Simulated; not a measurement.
# Charge state −2 of V_C in SiC (F-43m), part 2 of 2

Aim: the structure, spin and electronic states of V_C in SiC (F-43m) with charge −2. The model is a cell of 96 host atoms with 1 C taken out.

Plane-wave PAW DFT, r2SCAN; relaxation and single points of a defect supercell at fixed charge in a uniform background.

So far: The structure; Geometry, r2SCAN.

### Step 3. Single point

Level of this step: plane-wave PAW DFT, r2SCAN; single point of a charged defect supercell on the structure relaxed with r2SCAN; PAW set soft_1.

Defect states can disperse in a cell of this size, so the energy is taken again at a 2×2×2 shifted mesh, on the relaxed structure. This run also reports how far each state near the gap is spread.

The sampling is now a 2×2×2 shifted mesh.

qm2.point/input.yaml reads:

```yaml
crystal:
  checkpoint: "../qm2.relax.run"
  host: checkpoint
total_charge: -2
basis:
  ecutwfc: 500
  xc_grid: 2
hamiltonian:
  xc: r2scan
  pseudopotentials: { kind: paw, paw: { folder: soft_1 } }
kpoints:
  mp_grid: { grid: [2, 2, 2], shift: [0.5, 0.5, 0.5] }
scf:
  occupations: { method: fermi_dirac, width: 0.01 }
  max_iter: 100
output:
  forces: true
  eigenvalues: true
  charged_corrections:
    epsilon: 7.06
    static_epsilon: 10.43
    defect_position: [0.416667, 0.5625, 0.5625]
  eigenstates: { localisation: true }
  populations: true
checkpoint:
  read: "../qm2.relax.run"
  write: "../qm2.point.run"
  compress: false
  write_wavefunctions: false
  write_every: 100000
```

Run with:

```console
dft run input.yaml --threads 4 --pin off --max-ram 15073MiB --backend cpu --events-out ev --progress --plain --runs-dir out
```

Numbers of over 12 decimals in the logs are rounded to 6 here.

The program printed:

```text
[...]
crystal.checkpoint: the structure is that of <dir>, a `relax` run, at its step 7: its result, under r2scan at a charge of -2 e; 95 atoms read, 0 with a starting moment; crystal.structure_sha256 for this input is
[...]
Crystal: 95 atoms, lattice volume = 992.252 Å³
Basis set: ecut = 500 eV, 25191 PW (Γ), exchange–correlation on 144×180×180 points (8 copies of the dense FFT grid, shifted against one another)
Bands: 286, of which v1, the nominal top of the filled ones, is band 191 counted from 1 (190 counted from 0)
Symmetry: 1 space group operations
[...]
k-points: 4 of 8 (time reversal used)
[...]
SCF iter   8: F=-42504.338478 eV  HF=-42504.338478 eV  |F-HF|=5.64e-8  |Δ(HF+E_count)|=   4.36e-8  Δρ=1.23e-6  dr2=7.53e-8  dr2_τ=6.83e-10  ethr=2.62e-11  ⟨swp⟩=12.0  Hψ=5935  notcnv=0
SCF 1 converged in 8 iterations: F = -42504.338478 eV  dr2 = 7.53e-8
[...]
SCF converged after 8 iterations
Free energy (F): -42504.338478 eV
[...]
Internal energy: -42504.331530 eV  (E = F + TS)
E sigma→0 (E₀):  -42504.335004 eV
Entropy (-TS):   -0.006948 eV (-0.073 meV/atom)
Fermi energy:    11.724909 eV
[...]
--- Forces (eV/Å), atoms counted from 1 ---
  atom   1  Si     0.10157347    -0.00681457    -0.00380607
  atom   2  C     -0.05607830    -0.00455093    -0.00516400
  [... 19 atoms left out ...]
  atom  22  C     -0.07458794    -0.07357127    -0.07707476
  [... 1 atom left out ...]
  atom  24  C      0.05127483    -0.02642305    -0.05660998
  [... 5 atoms left out ...]
  atom  30  C      0.05154537    -0.05805912    -0.02697783
  [... 17 atoms left out ...]
  atom  48  C      0.01491825     0.11878883    -0.09876486
  [... 4 atoms left out ...]
  atom  53  Si     0.31059173    -0.02365060    -0.02588778
  atom  54  Si    -0.25747419    -0.03259102     0.03176229
  [... 4 atoms left out ...]
  atom  59  C      0.01436417    -0.09498988     0.11578837
  atom  60  Si    -0.26102995     0.02973566    -0.03157739
  [... 23 atoms left out ...]
  atom  84  Si     0.25068028     0.00181805     0.00517083
  atom  85  C     -0.07260838     0.10216940     0.10164195
  [... 10 atoms left out ...]
  max |Σ_I F_I| component: 1.26e-2 eV/Å
--- Charged-cell corrections in eV (Makov–Payne, q = -2.000 e, ε = 7.060 of the electrons, 10.430 with the ions) ---
[...]
E_corr1          = +1.165192  (monopole, q²α_M/2εL)
  F Makov-Payne    = n/a  (the rows are of the electrons' constant alone; dft place-levels tells what screens the charge)
[...]
--- Band table (eV) ---
[...]
[... further k-points left out ...]
--- Löwdin populations: 95 sites ---
  site symbol       q [e]
     0     Si      2.9712
     1      C      4.9823
  [... 19 atoms left out ...]
    21      C      4.9350
  [... 1 atom left out ...]
    23      C      4.9766
  [... 5 atoms left out ...]
    29      C      4.9769
  [... 17 atoms left out ...]
    47      C      4.9377
  [... 4 atoms left out ...]
    52     Si      3.3238
    53     Si      3.3024
  [... 4 atoms left out ...]
    58      C      4.9377
    59     Si      3.3025
  [... 23 atoms left out ...]
    83     Si      3.3261
    84      C      4.9372
  [... 10 atoms left out ...]
  spilling = 0.010796 (of n_electrons = 382.000000)
```

The job ended after 2 min (4 threads of Arm Neoverse V2, shared host; peak memory 6.4 GiB).

Under r2SCAN at a 2×2×2 shifted mesh the largest force component on this structure is 0.31 eV/Å, so it isn't at rest in these settings.

From eigenstates.tsv, first k-point; energies on the run's zero. The participation number counts the atoms that a state is spread over, of 95; bands count from 0.

```
spin  band  energy (eV)  occupation  participation  largest share on  share
both   185        8.742        2.00           62.4               C48   0.03
both   186        8.854        2.00           63.3               C71   0.03
both   187        9.046        2.00           65.0               C34   0.03
both   188        9.129        2.00           57.1               C87   0.03
both   189       10.484        2.00           15.3              Si53   0.12
both   190       11.327        2.00           83.0              Si53   0.03
both   191       11.933        0.00           12.6              Si53   0.18
both   192       12.274        0.00           19.5              Si54   0.14
both   193       12.378        0.00           61.7              Si60   0.06
both   194       12.428        0.00           87.1              Si53   0.02
both   195       12.916        0.00           79.7              Si84   0.03
```

Löwdin populations of the atoms near the centre, and their excess over far atoms of the same element, which can also hold differences between inequivalent host sites (the log counts sites from 0):

```
atom  distance from the centre (Å)  electrons  excess
Si54                          1.82      3.302   0.333
Si60                          1.82      3.302   0.333
Si84                          1.85      3.326   0.356
Si53                          1.86      3.324   0.354
 C48                          2.95      4.938  -0.045
 C59                          2.96      4.938  -0.045
 C85                          2.99      4.937  -0.046
 C22                          3.00      4.935  -0.048
```

From the caveats of place-levels on the r2SCAN run of this state at a 2×2×2 shifted mesh, each cut to its opening words:

- charge −2: it parts from the run at its places by a charge that spreads by about 2.6 Å along one vector (1.3 Å or more is wide), by its potential at epsilon 7.06, taken [...]
- charge −2: its sublattices stand up to 0.0022 Å off the host's, which by the two runs' forces adds about -0.01 eV to its energy against the host's, and moves the band [...]

### Step 4. Results

- charge: −2
- total moment: none, the run has no spin polarisation
- energy over the lowest state of this charge, uncorrected: 0.05 eV
- energy gained in the first finished relaxation of this state as set up: 3.74 eV, from the randomly displaced start
- largest displacement from the ideal sites: 0.23 Å
- atoms nearest to the centre: Si 1.82, Si 1.82, Si 1.85, Si 1.86, C 2.95, C 2.96, C 2.99, C 3.00 Å
- states at the filling edge: filled in part

In words: At charge −2 the cell relaxes by 3.74 eV from its start (a figure that depends in part on that start) in its first finished relaxation; after the last one (r2SCAN) atoms stand up to 0.23 Å from the ideal sites. place-levels (r2SCAN) holds charge −2 at 2 μB (lowest) and 0 μB (0.02 eV over the lowest), and puts (−1/−2) at 1.70 eV (with band filling) (no change of the lowest state) above the valence top, with a gap of 1.70 eV. Another run of this charge, with another spin or start, lies 0.05 eV lower under r2SCAN at a 2×2×2 shifted mesh, a margin that sampling or further relaxation can turn. The energy fell by 3.735 eV from the randomly displaced start; against the sites as typed, Si60 ends farthest off, by 0.23 Å, once the mean shift is taken out. Under r2SCAN at a 2×2×2 shifted mesh, some levels at the filling edge are filled in part, under a smearing of 0.01 eV. What this leaves open: r2SCAN makes the gap too small and tends to spread out bound carriers; force components of up to 0.31 eV/Å remain in a run at the final settings.

[Logs are printed without paths, hosts, clocks, repeated set-up lines and the standing remarks that a program may print on its own settings, such as how far it seeks lower states.]

[Hosts, paths, dates, database ids (printed as entryN), source tags and the programs' standing remarks are cut or masked in the printed files.]

[A defect's name tells the site on which it was built; relaxed atoms can leave that site.]

[For some hosts the program warned that the k-mesh of the response run may be too coarse for force constants and the static dielectric constant; such warnings are not shown here.]
